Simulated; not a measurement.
# H_N in AlGaN2 (P3m1), charge 0, part 2 of 2

Wanted: the geometry of H_N at charge 0 in AlGaN2 (P3m1), and the states that it brings. We take a cell of 72 host atoms with 1 N taken out and 1 H put in.

Plane-wave PAW DFT, PBEsol; relaxation and single points of a defect supercell.

So far: The starting structure; Relaxation, PBEsol.

### Step 2. Relaxation, PBEsol (continued)

Level of this step: plane-wave PAW DFT, PBEsol; relaxation of all atoms of a defect supercell.

The steps of the relaxation:

```csv
step,energy less that of the first step (eV),largest force component (eV/Å)
1,0.0000,1.6321
2,-1.4033,0.9799
3,-2.0408,0.8511
4,-2.3740,1.1533
5,-2.7296,1.1198
6,-3.0373,0.5902
7,-3.1864,0.2632
8,-3.2598,0.1943
9,-3.3177,0.2564
10,-3.3712,0.2711
11,-3.3999,0.2073
12,-3.4118,0.0705
13,-3.4141,0.0516
14,-3.4144,0.0252
15,-3.4145,0.0098
```

The atoms that moved most (Å, from the sites as typed, ahead of the random displacement, the mean shift of all atoms taken out):

```csv
atom,dx,dy,dz,length
H39,-1.033,0.596,-0.805,1.439
Ga38,0.120,-0.067,-0.166,0.216
Al57,0.014,-0.008,0.131,0.132
Al33,-0.117,0.001,-0.052,0.127
Al65,-0.058,0.100,-0.051,0.126
N60,-0.033,0.018,0.103,0.110
N64,0.065,-0.038,0.058,0.096
N15,-0.058,-0.016,0.046,0.075
```

The largest force component ends at 0.0098 eV/Å, within the tolerance of 0.02 eV/Å. The energy fell by 3.41 eV, counted from the randomly displaced start.

Neighbours of H39 at the end:

```csv
atom,distance (Å)
Al33,1.651
Al65,1.651
N36,2.371
N68,2.371
N15,2.411
N47,2.411
Al41,2.419
Ga34,2.589
```

### Step 3. Single point on the relaxed structure

The relaxed structure is kept and the sampling changed to a 2×2×2 shifted mesh. This run also reports how far each state near the gap is spread.

The sampling is now a 2×2×2 shifted mesh.

q0.point/input.yaml

```yaml
crystal:
  checkpoint: "../q0.relax.run"
  host: checkpoint
basis:
  ecutwfc: 420
  xc_grid: 2
hamiltonian:
  xc: pbesol
kpoints:
  mp_grid: { grid: [2, 2, 2], shift: [0.5, 0.5, 0.5] }
scf:
  occupations: { method: fermi_dirac, width: 0.01 }
  max_iter: 60
output:
  forces: true
  eigenvalues: true
  charged_corrections:
    epsilon: [5.11, 5.11, 5.28]
    static_epsilon: [9.11, 9.11, 10.27]
    defect_position: [0.555556, 0.444444, 0.55628]
  eigenstates: { localisation: true }
  populations: true
  band_densities: [{ bands: [v1, v1] }, { bands: [c1, c1] }]
  write_density: true
  write_potential: true
  volumetric_format: npy
  elf: true
checkpoint:
  read: "../q0.relax.run"
  write: "../q0.point.run"
  compress: false
  write_wavefunctions: false
  write_every: 100000
```

Launch:

```console
> dft run input.yaml --threads 4 --pin off --max-ram 7536MiB --backend cpu --events-out ev --progress --plain --runs-dir out
```

Numbers of over 12 decimals in the logs are rounded to 6 here.

The log of the run:

```text
[...]
crystal.checkpoint: the structure is that of <dir>, a `relax` run, at its step 15: its result, under pbesol at a charge of 0 e; 72 atoms read, 0 with a starting moment; crystal.structure_sha256 for this input is
[...]
Crystal: 72 atoms, lattice volume = 786.622 Å³
Basis set: ecut = 420 eV, 15335 PW (Γ), exchange–correlation on 128×128×144 points (8 copies of the dense FFT grid, shifted against one another)
Bands: 304, of which v1, the nominal top of the filled ones, is band 232 counted from 1 (231 counted from 0)
Symmetry: 1 space group operations
[...]
k-points: 4 of 8 (time reversal used)
[...]
iter 1 solved again at ethr=7.39e-6 eV; its pass at ethr=3.10e-3 eV (dr2=3.43e-2 eV) is discarded
[...]
SCF iter   7: F=-90150.102863 eV  HF=-90150.102863 eV  |F-HF|=2.13e-8  |Δ(HF+E_count)|=   1.32e-8  Δρ=1.48e-6  dr2=1.74e-8  ethr=2.16e-11  ⟨swp⟩=11.2  Hψ=7138  notcnv=0
SCF 1 converged in 7 iterations: F = -90150.102863 eV  dr2 = 1.74e-8
[...]
SCF converged after 7 iterations
Free energy (F): -90150.102863 eV
[...]
Internal energy: -90150.102863 eV  (E = F + TS)
E sigma→0 (E₀):  -90150.102863 eV
Fermi energy:    10.511802 eV
[...]
--- Forces (eV/Å), atoms counted from 1 ---
  atom   1  Al    -0.05986194     0.03531286    -0.05883194
  atom   2  Ga    -0.00509029    -0.01127531     0.00066718
  [... 4 atoms left out ...]
  atom   7  N      0.03909020    -0.01822142     0.03525709
  [... 25 atoms left out ...]
  atom  33  Al     0.02484445     0.06551135    -0.02974162
  atom  34  Ga     0.01115995    -0.00631239     0.02127386
  [... 1 atom left out ...]
  atom  36  N     -0.00079810    -0.00038775     0.03104349
  [... 1 atom left out ...]
  atom  38  Ga    -0.03588799     0.00824968     0.03755776
  atom  39  H     -0.01269373     0.00663541    -0.03454123
  [... 17 atoms left out ...]
  atom  57  Al     0.01396487    -0.01411658    -0.03862865
  [... 2 atoms left out ...]
  atom  60  N     -0.00129049     0.00252741     0.02493176
  [... 4 atoms left out ...]
  atom  65  Al    -0.04520220    -0.05456555    -0.03346934
  [... 2 atoms left out ...]
  atom  68  N     -0.00583983     0.00725934     0.03860460
  [... 4 atoms left out ...]
  max |Σ_I F_I| component: 1.24e-4 eV/Å
--- Band table (eV) ---
[...]
[... further k-points left out ...]
--- Löwdin populations: 72 sites ---
  site symbol       q [e]
     0     Al      1.9111
     1     Ga     12.2723
  [... 4 atoms left out ...]
     6      N      5.9182
  [... 25 atoms left out ...]
    32     Al      1.9906
    33     Ga     12.2719
  [... 1 atom left out ...]
    35      N      5.7899
  [... 1 atom left out ...]
    37     Ga     12.6211
    38      H      1.2449
  [... 17 atoms left out ...]
    56     Al      2.1325
  [... 2 atoms left out ...]
    59      N      5.7713
  [... 4 atoms left out ...]
    64     Al      1.9912
  [... 2 atoms left out ...]
    67      N      5.7898
  [... 4 atoms left out ...]
  spilling = 0.003879 (of n_electrons = 464.000000)
--- Band densities, each state counted as filled ---
  window                                       electrons  max residual (eV)  cut levels
  bands: [v1, v1]                               2.000000             2.4e-9           0
  bands: [c1, c1]                               2.000000             2.0e-4           0
```

Run time: 79 s. Hardware: 4 threads of Arm Neoverse V2, shared host; peak memory 4.3 GiB.

Under PBEsol at a 2×2×2 shifted mesh the largest force component on this structure is 0.07 eV/Å.

States next to the filling edge at the first k-point, on the run's own zero (eigenstates.tsv). The participation number counts the atoms that a state is spread over, of 72; bands count from 0.

```csv
spin,band,energy (eV),occupation,participation,largest share on,share
both,226,7.785,2.00,39.3,N52,0.05
both,227,7.804,2.00,38.4,N28,0.05
both,228,7.848,2.00,31.3,N64,0.08
both,229,7.946,2.00,38.5,N24,0.05
both,230,8.057,2.00,37.7,N48,0.05
both,231,9.340,2.00,10.4,Ga38,0.20
both,232,11.684,0.00,15.1,Al33,0.14
both,233,11.984,0.00,15.3,Al57,0.17
both,234,12.655,0.00,64.3,N12,0.03
both,235,12.887,0.00,62.7,Al57,0.03
both,236,13.047,0.00,67.0,Ga38,0.03
```

Under PBEsol at the first k-point of a 2×2×2 shifted mesh, the highest filled state is spread over 10 of 72 atoms, and the lowest empty one, 2.34 eV above it, is spread over 15 of 72 atoms.

Löwdin populations of the atoms near the centre, and their excess over far atoms of the same element, which can also hold differences between inequivalent host sites (the log counts sites from 0):

```csv
atom,distance from the centre (Å),electrons,excess
H39,1.44,1.245,-
Ga38,1.80,12.621,0.352
Al57,1.89,2.132,0.219
Al65,2.02,1.991,0.078
Al33,2.02,1.991,0.077
N60,2.96,5.771,-0.094
Ga34,3.11,12.272,0.002
N68,3.12,5.790,-0.076
```

Smooth density of the highest filled band in the ac plane at fractional y = 0.444, through the centre, with atoms of Ga and N within 0.45 Å of it.

Ten even steps from '_' (-0.02 Å⁻³) to '@' (0.14 Å⁻³), each cell a mean:
```
....................................................
....................................................
....................................................
....................................................
....................................::..............
............................::::::..................
........................::--____--::................
......................::--++++++##++--..............
......................::--++%%@@@@##==::............
........::::::::........::--**%%%%##++::..::==::::::
::......::::++--..........::--++****==::..--**==++--
............::::..::--==--..::--====--::..::::..::::
..................::++**==::..::::::::..............
..................::--==--::........................
....................................................
....................................................
....................................................
....................................................
....................................................
....................................................
....................................................
....................................................
............................................::......
....................................................
```
Columns run along a (9.4 Å), rows up along c (10.2 Å). Atoms in or near the plane, at fractional coordinates: Ga at (0.22, 0.25), N at (0.22, 0.06), Ga at (0.22, 0.75), N at (0.22, 0.56), Ga at (0.55, 0.25), N at (0.56, 0.06), Ga at (0.56, 0.73), Ga at (0.89, 0.25), N at (0.89, 0.06), Ga at (0.89, 0.75), N at (0.89, 0.56).

Smooth density of the lowest empty band in the ac plane at fractional y = 0.444, through the centre, with atoms of Ga and N within 0.45 Å of it.

Ten even steps from '0' (-0.86 × 1e-2 Å⁻³) to '9' (4.96 × 1e-2 Å⁻³), each cell a mean:
```
11111111111111111111111111
11111111111111111111111111
11111111111111111111111111
11111111111111111111111111
11111111111111211111111111
11111111111123222211111111
11111111111244003221111111
11111111122466544322111111
11111121123555433322111111
22122253124543222332124332
22223473124542225664139632
12222222124542358995224321
11111111123333468985211111
11111111112223455543211111
11111111111112333221111111
11111111111111221111111111
11111111111111111111122111
11111101111111111111221011
11111112211111111111221111
11111111111111111111111111
11111111111111111111111111
11111232111111221111113421
11111232111111221111123221
11111221111111111111111111
```
Columns run along a (9.4 Å), rows up along c (10.2 Å). Atoms in or near the plane, at fractional coordinates: Ga at (0.22, 0.25), N at (0.22, 0.06), Ga at (0.22, 0.75), N at (0.22, 0.56), Ga at (0.55, 0.25), N at (0.56, 0.06), Ga at (0.56, 0.73), Ga at (0.89, 0.25), N at (0.89, 0.06), Ga at (0.89, 0.75), N at (0.89, 0.56).

ELF in the ac plane at fractional y = 0.444, through the centre, with atoms of Ga and N within 0.45 Å of it. It is the smooth field of the valence electrons, not physical close to the nuclei.

Ten even steps from '0' (0.05) to '9' (0.92), each cell a mean:
```
20146666420246665310256664
12111111112111110112101110
34420000134310000244310001
56531111356531011456421112
56631001367631111356421012
35421000245421001244210001
12211001122221000221110001
10012222100122112320112221
20146776310123446641257775
41378568621124689852587578
61488238732543479843785268
51478778626995246622688788
20145665227996212211246665
12111111013552001232101111
34420000122110001355310001
56531111344321112566521112
56631101356521012466420012
35420000245310001355210001
12211001122210001122110001
10012222100012222100122222
20035676410146776300257775
51268668731378568621587578
62388328851587248832785269
61378778841588788721688788
```
Columns run along a (9.4 Å), rows up along c (10.2 Å). Atoms in or near the plane, at fractional coordinates: Ga at (0.22, 0.25), N at (0.22, 0.06), Ga at (0.22, 0.75), N at (0.22, 0.56), Ga at (0.55, 0.25), N at (0.56, 0.06), Ga at (0.56, 0.73), Ga at (0.89, 0.25), N at (0.89, 0.06), Ga at (0.89, 0.75), N at (0.89, 0.56).

From the caveats of place-levels on the PBEsol run of this state at a 2×2×2 shifted mesh, each cut to its opening words:

- charge 0: its displacements don't fall off away from the defect: farther atoms stand 0.021 Å off the host's places

### Step 4. Summary of results

```json
{
  "charge": "0",
  "total moment": "none, the run has no spin polarisation",
  "energy gained in the first finished relaxation of this state as set up": "3.41 eV, from the randomly displaced start",
  "largest displacement from the ideal sites": "1.44 Å",
  "neighbours of H39": "Al 1.65, Al 1.65, N 2.37, N 2.37, N 2.41, N 2.41, Al 2.42 Å",
  "move of H39 off its site": "1.44 Å",
  "highest filled state at the first k-point": "spread over 10 of 72 atoms",
  "lowest empty state at the first k-point": "2.34 eV above it, spread over 15 of 72 atoms"
}
```

At charge 0 the cell relaxes by 3.41 eV from its start (a figure that depends in part on that start) in its first finished relaxation; after the last one (PBEsol) atoms stand up to 1.44 Å from the ideal sites; at the first k-point the highest filled state is spread over 10 of 72 atoms and the lowest empty one lies 2.34 eV above it. place-levels (PBEsol) holds charge 0 at 0 μB, and puts (+1/0) at 1.46 eV (no change of the lowest state) and (0/−1) at 3.18 eV (with band filling) above the valence top, with a gap of 2.82 eV. The energy fell by 3.415 eV from the randomly displaced start; against the sites as typed, H39 ends farthest off, by 1.44 Å, once the mean shift is taken out. H39 ends 1.44 Å from where it was put, so the defect's name tells the start alone. What this leaves open: PBEsol makes the gap too small and tends to spread out bound carriers.

[Logs are printed without paths, hosts, clocks, repeated set-up lines and the standing remarks that a program may print on its own settings, such as how far it seeks lower states.]

[Hosts, paths, dates, database ids (printed as entryN), source tags and the programs' standing remarks are cut or masked in the printed files.]

[A defect's name tells the site on which it was built; relaxed atoms can leave that site.]

[For some hosts the program warned that the k-mesh of the response run may be too coarse for force constants and the static dielectric constant; such warnings are not shown here.]
